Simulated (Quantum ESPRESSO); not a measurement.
# Angle-resolved view of the (111) face of bcc Li (12-atom slab), part 7 of 8

How far below the vacuum do the levels of the (111) face of bcc Li (12-atom slab) lie, and where along the normal do they sit?

Quantum ESPRESSO 7.5; DFT, LDA, plane waves, ultrasoft GBRV pseudopotentials, scalar-relativistic.

So far. Step 2 (The crystal that the slab is cut from: self-consistent …): The run ends at a pressure of -1.56 GPa. Step 4 (Projected DOS and spectra): At the Fermi level the DOS is 0.51 states/eV a cell, and on the broadened curves Li 2p holds 90 % of the total there.

### Step 8. Bands by layer (continued)

Peaks of A(k,E) at the labelled points: for each region the eleven nearest the zero at most, each over 6 % of that point's highest, and the highest may be left out; weight and spread sum the levels within three half widths or 0.3 eV, so near peaks share levels. Peaks of the spectral function, the first 40 of 81 rows:

```
point  weight on  E (eV)  A (1/eV)  weight near the peak  rms spread of levels (eV)
    K      total   -1.32      10.2                     3                      0.001
    K      total   -0.92      10.2                     3                       0.01
    K      total   -0.12      9.58                     3                      0.018
    K      total    0.72      6.89                     2                          0
    K      total    1.06      4.08                     1                          0
    K      total    1.42     3.683                     1                          0
    K      total    2.38     6.496                     2                          0
    K        top   -1.32     1.618                 0.447                      0.001
    K        top   -0.92         3                 0.909                       0.01
    K        top   -0.12     2.668                 0.836                      0.017
    K        top    0.72     1.759                 0.497                          0
    K        top    1.06      1.46                 0.379                          0
    K        top    1.42     1.253                  0.34                          0
    K        top    2.38     2.897                 0.898                          0
    K     middle   -1.32     5.517                 1.686                      0.001
    K     middle   -0.92     2.367                 0.628                       0.01
    K     middle   -0.12     3.971                 1.255                      0.018
    K     middle    0.72     2.808                 0.843                          0
    K     middle    1.04     0.797                 0.152                          0
    K     middle    1.42     0.703                 0.183                          0
    K     middle    2.38     0.366                 0.103                          0
    Γ      total   -3.32     3.404                     1                          0
    Γ      total   -2.92     3.445                     1                          0
    Γ      total   -2.16     3.315                     1                          0
    Γ      total   -1.22     3.299                     1                          0
    Γ      total   -0.26     3.316                     1                          0
    Γ      total    0.82     3.362                     1                          0
    Γ      total     1.8     3.904                     1                          0
    Γ      total    2.36     10.69                     4                      0.057
    Γ      total    2.86     12.36                     6                      0.103
    Γ        top   -3.32     0.496                 0.134                          0
    Γ        top   -2.92     1.023                 0.307                          0
    Γ        top   -2.16     1.036                 0.315                          0
    Γ        top   -1.22     0.959                  0.29                          0
    Γ        top   -0.26     1.076                 0.326                          0
    Γ        top    0.82     1.177                 0.355                          0
    Γ        top     1.8     1.169                 0.319                          0
    Γ        top    2.36     1.885                  0.65                      0.057
    Γ        top    2.86     3.619                 1.726                      0.094
    Γ     middle   -3.32      1.92                 0.588                          0
```

States with weight above 0.08 nearest the zero at K of the zone, within the window kept, -3.3 to 3.6 eV (levels that the program groups as degenerate share a row):

```
E (eV)  weight, total  weight, top  weight, middle
 -1.32           2.00         0.31            1.12
 -1.32           1.00         0.14            0.56
 -0.92           2.00         0.62            0.44
 -0.90           1.00         0.29            0.18
 -0.14           2.00         0.59            0.80
 -0.10           1.00         0.25            0.46
  0.72           2.00         0.50            0.84
  1.06           1.00         0.38            0.15
  1.43           1.00         0.34            0.18
  2.38           2.00         0.90            0.10
```

States with weight above 0.08 nearest the zero at Γ of the zone, within the window kept, -3.3 to 3.6 eV (levels that the program groups as degenerate share a row):

```
E (eV)  weight, total  weight, top  weight, middle
 -2.15           1.00         0.32            0.35
 -1.21           1.00         0.29            0.34
 -0.26           1.00         0.33            0.21
  0.83           1.00         0.35            0.26
  1.80           1.00         0.32            0.18
  2.27           2.00         0.34            1.06
  2.38           2.00         0.31            1.08
  2.70           2.00         0.65            0.42
  2.81           1.00         0.30            0.18
  2.88           2.00         0.65            0.36
```

States with weight above 0.08 nearest the zero at M of the zone, within the window kept, -3.3 to 3.6 eV (levels that the program groups as degenerate share a row):

```
E (eV)  weight, total  weight, top  weight, middle
 -1.41           1.00         0.31            0.22
 -1.40           1.00         0.30            0.20
 -0.63           1.00         0.32            0.35
 -0.62           1.00         0.26            0.45
  0.18           1.00         0.25            0.42
  0.35           1.00         0.15            0.55
  0.42           1.00         0.33            0.25
  0.81           1.00         0.33            0.18
  1.19           1.00         0.32            0.22
  1.77           1.00         0.38            0.15
```

Wall times in the study that this comes from, which may hold more runs than are used here (Quantum ESPRESSO's pw.x, LDA, Li, 12 atoms, cutoff 544.2 eV), all on 8 MPI ranks of Arm Neoverse N1, shared host:

| run | k-mesh | wall time |
| --- | --- | --- |
| SCF | 12×12×1 | 2.2 min |
| bands at fixed density | – | 3.3 min |

Each time is that of one step. Some steps read the files of earlier runs, which need not all be listed here.

(Part 7 of 8 ends here.)

[Logs are printed without paths, hosts, clocks, repeated set-up lines and the standing remarks that a program may print on its own settings, such as how far it seeks lower states.]

[Hosts, paths, dates, database ids (printed as entryN), source tags and the programs' standing remarks are cut or masked in the printed files.]

[Maps of the electrostatic potential energy from the unnamed code leave out the sawtooth potential of an applied field or a dipole correction, so their vacuum need not be flat; work functions include it.]
